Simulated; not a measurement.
# GdPd: parallel and opposed starts, part 2 of 2

A self-consistent run ends on one state, which hangs on the start. Several orders of GdPd are therefore started and their energies compared.

Plane-wave spin-polarised DFT; first run at PBEsol with U = 6 eV on Gd f; each input names its own settings.

So far. Step 2 (Run 1 (ferro ++)): The run ends ferromagnetic, with moments up to 7.09 μB.

## (3) Order 2, typed as antiferro +−

Level of this step: PBEsol with U = 6 eV on Gd f; plane-wave spin-polarised DFT, collinear, default PAW files, self-consistent single point.

Opposed moments come next; the k mesh has the same density, so that energies compare.

input.yaml

```yaml
crystal:
  lattice:
    - [1.868, -5.275, 0.0]
    - [1.868, 5.275, 0.0]
    - [0.0, 0.0, 4.548]
  atoms:
    - { symbol: Gd, position: [0.86, 0.14, 0.25], spin: 7.0 }
    - { symbol: Gd, position: [0.14, 0.86, 0.75], spin: -7.0 }
    - { symbol: Pd, position: [0.585, 0.415, 0.25] }
    - { symbol: Pd, position: [0.415, 0.585, 0.75] }
magnetization:
  spin_polarized: true
kpoints:
  mp_grid: { grid: [10, 10, 8] }
hamiltonian:
  xc: pbesol
  hubbard: { sites: [{ species: Gd, l: f, u_eff: 6.0 }] }
scf:
  occupations: { method: fermi_dirac, width: 0.15 }
  lower_state_search: "off"
checkpoint:
  write: ground.run
  compress: false
  write_wavefunctions: false
  write_every: 100000
```

Command:

```
dft run input.yaml --threads 2 --pin off --max-ram 5120MiB --backend cpu --events-out ev --progress --plain --runs-dir out
```

Numbers of over 12 decimals in the logs are rounded to 6 here.

Output:

```text
[...]
Crystal: 4 atoms, lattice volume = 89.629 Å³
Basis set: ecut = 420 eV, 1745 PW (Γ)
Bands: 52, of which v1, the nominal top of the filled ones, is band 36 counted from 1 (35 counted from 0)
Symmetry: 4 space group operations
[...]
k-points: 155 of 800 (time reversal used)
[...]
Starting moments: Σ|m| = 14 μB on 2 of 4 sites
Starting magnetic order: antiferromagnet; an inversion exchanges its spin sublattices: spin-degenerate at every k-point
[...]
SCF iter   1: F=—  HF=-32311.170911 eV  |F-HF|=—  |Δ(HF+E_count)|=         —  Δρ=4.31e-1 (↑4.31e-1 ↓4.31e-1)  dr2=1.09e3  dr2_m=8.48e0  M=-0.000 μB ∫|m|=7.848 μB  β_m=0.30  ethr=3.10e-3  ⟨swp⟩=5.5  Hψ=52022  notcnv=0
[...]
SCF iter  14: F=-32272.393217 eV  HF=-32272.393217 eV  |F-HF|=2.42e-9  |Δ(HF+E_count)|=   1.19e-7  Δρ=1.48e-6 (↑1.48e-6 ↓1.48e-6)  dr2=1.03e-8  dr2_m=4.90e-11  M=-0.000 μB ∫|m|=14.515 μB  ethr=1.39e-10  ⟨swp⟩=5.6  Hψ=61158  notcnv=0
SCF 1, on 52 bands, converged in 14 iterations: F = -32272.393217 eV; the run's SCF on all bands comes behind
[...]
SCF converged after 14 iterations
Magnetization: -0.0000 μB (36.0000 up, 36.0000 down)
Absolute magnetization: 14.5168 μB (∫|ρ↑−ρ↓|, with the PAW one-centre terms)
[...]
Per-site moments (μB) at R_I (Å): [(7.068314, 1.196765625), (-7.068314, 1.196765625), (0.005355, 1.194664), (-0.005355, 1.194664)]
Free energy (F): -32272.393217 eV
[...]
Internal energy: -32272.206607 eV  (E = F + TS)
E sigma→0 (E₀):  -32272.299912 eV
Entropy (-TS):   -0.186610 eV (-46.653 meV/atom)
Fermi energy:    15.807457 eV
[...]
--- Band table (eV; the first three rows and the last of 310) ---
  k-point 0 ↑: bands = [... 32 lower, 13.1884, 13.5741, 14.0714, 16.7541, 16.8707, 17.2106, 17.9657, 18.0203, ... 12 higher]
  k-point 1 ↑: bands = [... 32 lower, 13.1667, 13.4412, 14.1811, 16.5042, 16.8608, 17.2009, 17.7360, 17.8532, ... 12 higher]
  k-point 2 ↑: bands = [... 32 lower, 13.2679, 13.2769, 14.4988, 15.6571, 16.9831, 17.1326, 17.3255, 17.4092, ... 12 higher]
  k-point 154 ↓: bands = [... 32 lower, 13.0750, 13.1714, 13.2264, 15.1519, 15.2009, 17.3996, 17.8883, 17.9315, ... 12 higher]
Bands: 53, of which v1, the nominal top of the filled ones, is band 36 counted from 1 (35 counted from 0)
[...]
SCF iter   2: F=-32272.393217 eV  HF=-32272.393217 eV  |F-HF|=2.21e-9  |Δ(HF+E_count)|=   8.56e-9  Δρ=1.22e-6 (↑1.22e-6 ↓1.22e-6)  dr2=7.68e-9  dr2_m=3.49e-11  M=-0.000 μB ∫|m|=14.515 μB  ethr=1.36e-11  ⟨swp⟩=7.0  Hψ=61658  notcnv=0
SCF 2 converged in 2 iterations: F = -32272.393217 eV  dr2 = 7.68e-9
SCF converged after 16 iterations (14 of them on 52 bands)
Magnetization: -0.0000 μB (36.0000 up, 36.0000 down)
Absolute magnetization: 14.5168 μB (∫|ρ↑−ρ↓|, with the PAW one-centre terms)
[...]
Per-site moments (μB) at R_I (Å): [(7.068314, 1.196765625), (-7.068314, 1.196765625), (0.005355, 1.194664), (-0.005355, 1.194664)]
Free energy (F): -32272.393217 eV
[...]
Internal energy: -32272.206607 eV  (E = F + TS)
E sigma→0 (E₀):  -32272.299912 eV
Entropy (-TS):   -0.186611 eV (-46.653 meV/atom)
Fermi energy:    15.807456 eV
[...]
--- Band table (eV; the first three rows and the last of 310) ---
  k-point 0 ↑: bands = [... 32 lower, 13.1884, 13.5741, 14.0714, 16.7541, 16.8707, 17.2106, 17.9657, 18.0203, ... 13 higher]
  k-point 1 ↑: bands = [... 32 lower, 13.1667, 13.4412, 14.1811, 16.5042, 16.8608, 17.2009, 17.7360, 17.8531, ... 13 higher]
  k-point 2 ↑: bands = [... 32 lower, 13.2679, 13.2769, 14.4988, 15.6571, 16.9831, 17.1326, 17.3255, 17.4092, ... 13 higher]
  k-point 154 ↓: bands = [... 32 lower, 13.0750, 13.1714, 13.2264, 15.1519, 15.2009, 17.3996, 17.8883, 17.9315, ... 13 higher]
Occupation matrices written to <dir>
```

Run time: 5.5 min. Hardware: 2 threads of Arm Neoverse N1, shared host; peak memory 1.4 GiB; 11 min of CPU time.

Site moment by atom:

| atom | site moment (μB) |
| --- | --- |
| Gd1 | 7.07 |
| Gd2 | -7.07 |
| Pd3 | 0.01 |
| Pd4 | -0.01 |

The run ends antiferromagnetic, with moments up to 7.07 μB, 3.47 meV an atom above the first run in free energy.

## (4) Run 3 (antiferro q=(1/2,1/2,0) +−−+)

Wavevectors q are in fractions of the reciprocal vectors of the first cell as typed.

This order needs a doubled cell of 8 atoms.

input.yaml, the sections that differ from step 3:

```yaml
crystal:
  lattice:
    - [3.736, -10.55, 0.0]
    - [3.736, 0.0, 0.0]
    - [0.0, 0.0, 4.548]
  atoms:
    - { symbol: Gd, position: [0.36, 0.14, 0.25], spin: 7.0 }
    - { symbol: Gd, position: [0.86, 0.14, 0.25], spin: -7.0 }
    - { symbol: Gd, position: [0.64, 0.86, 0.75], spin: -7.0 }
    - { symbol: Gd, position: [0.14, 0.86, 0.75], spin: 7.0 }
    - { symbol: Pd, position: [0.085, 0.415, 0.25] }
    - { symbol: Pd, position: [0.585, 0.415, 0.25] }
    - { symbol: Pd, position: [0.915, 0.585, 0.75] }
    - { symbol: Pd, position: [0.415, 0.585, 0.75] }
kpoints:
  mp_grid: { grid: [5, 10, 8] }
# magnetization, hamiltonian, scf, checkpoint: as in step 3
```

Output:

```text
Gd: projections on atomic orbitals take those of the free atom [Kr 4d10] 4f7 5s2 5p6 5d1 6s2, of charge +0.00 (hamiltonian.pseudopotentials.projection_atoms); the dataset's partial waves leave at most 2.5e-4 of an orbital's norm unspanned inside its sphere
[...]
preconditioner: auto → Kerker (q_TF=auto, 2.631 Å⁻¹)  [metal: Δε(μ)=0.008 eV  Ē_g=11.815 eV  σ=0.150 eV  W_gap=0.01  n_scr=56 (ndim 8)  ℏωp=28.3 eV  f_vac=0.000  D(μ)=5.06/eV (n_scr^D=42)]
spin=Collinear: Kerker preconditioning applied to the charge; magnetization (m = ρ↑ − ρ↓) channel mixes plain (no charge-response kernel on spin).
[key lines of the parts left out:]
SCF converged after 14 iterations
Magnetization: -0.0000 μB (72.0000 up, 72.0000 down)
Free energy (F): -64544.785461 eV
Fermi energy:    15.818332 eV
```

Elapsed: 8.7 min, on 2 threads; peak memory 2.6 GiB.

The run was cut off at the time limit after its SCF loop had closed; no result of it is taken.

## (5) Run 4 (antiferro q=(1/2,1/2,1/2) +−+−)

The cell is doubled to 8 atoms to hold this order.

input.yaml, the sections that differ from step 4:

```yaml
crystal:
  lattice:
    - [3.736, -10.55, 0.0]
    - [3.736, 0.0, 0.0]
    - [1.868, -5.275, 4.548]
  atoms:
    - { symbol: Gd, position: [0.235, 0.14, 0.25], spin: 7.0 }
    - { symbol: Gd, position: [0.735, 0.14, 0.25], spin: -7.0 }
    - { symbol: Gd, position: [0.265, 0.86, 0.75], spin: 7.0 }
    - { symbol: Gd, position: [0.765, 0.86, 0.75], spin: -7.0 }
    - { symbol: Pd, position: [0.96, 0.415, 0.25] }
    - { symbol: Pd, position: [0.46, 0.415, 0.25] }
    - { symbol: Pd, position: [0.54, 0.585, 0.75] }
    - { symbol: Pd, position: [0.04, 0.585, 0.75] }
kpoints:
  mp_grid: { grid: [6, 12, 12] }
# magnetization, hamiltonian, scf, checkpoint: as in step 4
```

Output:

```text
Gd: projections on atomic orbitals take those of the free atom [Kr 4d10] 4f7 5s2 5p6 5d1 6s2, of charge +0.00 (hamiltonian.pseudopotentials.projection_atoms); the dataset's partial waves leave at most 2.5e-4 of an orbital's norm unspanned inside its sphere
Pd: projections on atomic orbitals take those of the free atom [Ar 3d10] 4s2 4p6 4d10, of charge +0.00 (hamiltonian.pseudopotentials.projection_atoms); the dataset's partial waves leave at most 1.0e-5 of an orbital's norm unspanned inside its sphere
[...]
preconditioner: auto → Kerker (q_TF=auto, 2.631 Å⁻¹)  [metal: Δε(μ)=0.000 eV  Ē_g=10.581 eV  σ=0.150 eV  W_gap=0.00  n_scr=50 (ndim 8)  ℏωp=28.3 eV  f_vac=0.000  D(μ)=42.75/eV (n_scr^D=876)]
spin=Collinear: Kerker preconditioning applied to the charge; magnetization (m = ρ↑ − ρ↓) channel mixes plain (no charge-response kernel on spin).
SCF iter   2: F=—  HF=-64692.841255 eV  |F-HF|=—  |Δ(HF+E_count)|=    7.09e1  Δρ=5.13e-1 (↑5.13e-1 ↓5.13e-1)  dr2=1.60e3  dr2_m=3.76e1  M=-0.000 μB ∫|m|=8.312 μB  β_m=0.30  ethr=3.10e-3  ⟨swp⟩=14.4  Hψ=327059  notcnv=0  defer=2252
```

Wall time 8.7 min (2 threads); peak memory 4.8 GiB.

The run was cut off at its time limit.

## (6) Energies of the orders

Lowest of the starts tried; no proof of the ground state. Ranking, by row:

| typed order | final state | order kept | energy over the lowest (meV an atom) | energy (meV a magnetic atom) | largest moment (μB) | net moment (μB a cell) | atoms |
| --- | --- | --- | --- | --- | --- | --- | --- |
| ferro ++ | ferromagnetic | yes | 0 | 0 | 7.093 | 14.62 | 4 |
| antiferro +- | antiferromagnetic | yes | 3.469 | 6.939 | 7.068 | 0 | 4 |

## (7) Outcome

| Property | Result |
| --- | --- |
| lowest state found | ferromagnetic (typed ferro ++) |
| largest site moment in that state | 7.09 μB |
| net moment a cell in that state | 14.6 μB |
| next state | antiferromagnetic, 6.94 meV a magnetic atom higher |

In words: Of the runs that finished, the ferromagnetic state from the start «ferro ++» lies lowest, with moments up to 7.09 μB, 6.9 meV a magnetic atom below the next, an antiferromagnetic state. The moments on Gd change by no more than 1 % between the orders, so they keep their size. Not in the ranking, since the run did not finish: «antiferro q=(1/2,1/2,0) +−−+» and «antiferro q=(1/2,1/2,1/2) +−+−».

What this leaves open: Only free energies at a smearing of 0.15 eV are compared; with states at the Fermi level the differences shift at zero width. Only 2 distinct end states were reached, which is no proof of the ground state: further patterns and wavevectors are not in the ranking. The cell is a database entry; whether it is the phase that this substance takes at low temperature was not checked, so the results belong to this structure alone. The program's own search for lower states was off in the run that this rests on. The 4f shell is half filled, so it carries no orbital moment to first order.

[Logs and program files are shortened in this print: banners, set-up blocks, solver, clock and traceback lines can be left out without a mark of their own.]

[Logs are printed without paths, hosts, clocks, repeated set-up lines and the standing remarks that a program may print on its own settings, such as how far it seeks lower states.]

[Hosts, paths, dates, database ids (printed as entryN), source tags and the programs' standing remarks are cut or masked in the printed files.]

[Where a cell is said to come from a database of computed structures, the database is the Materials Project.]
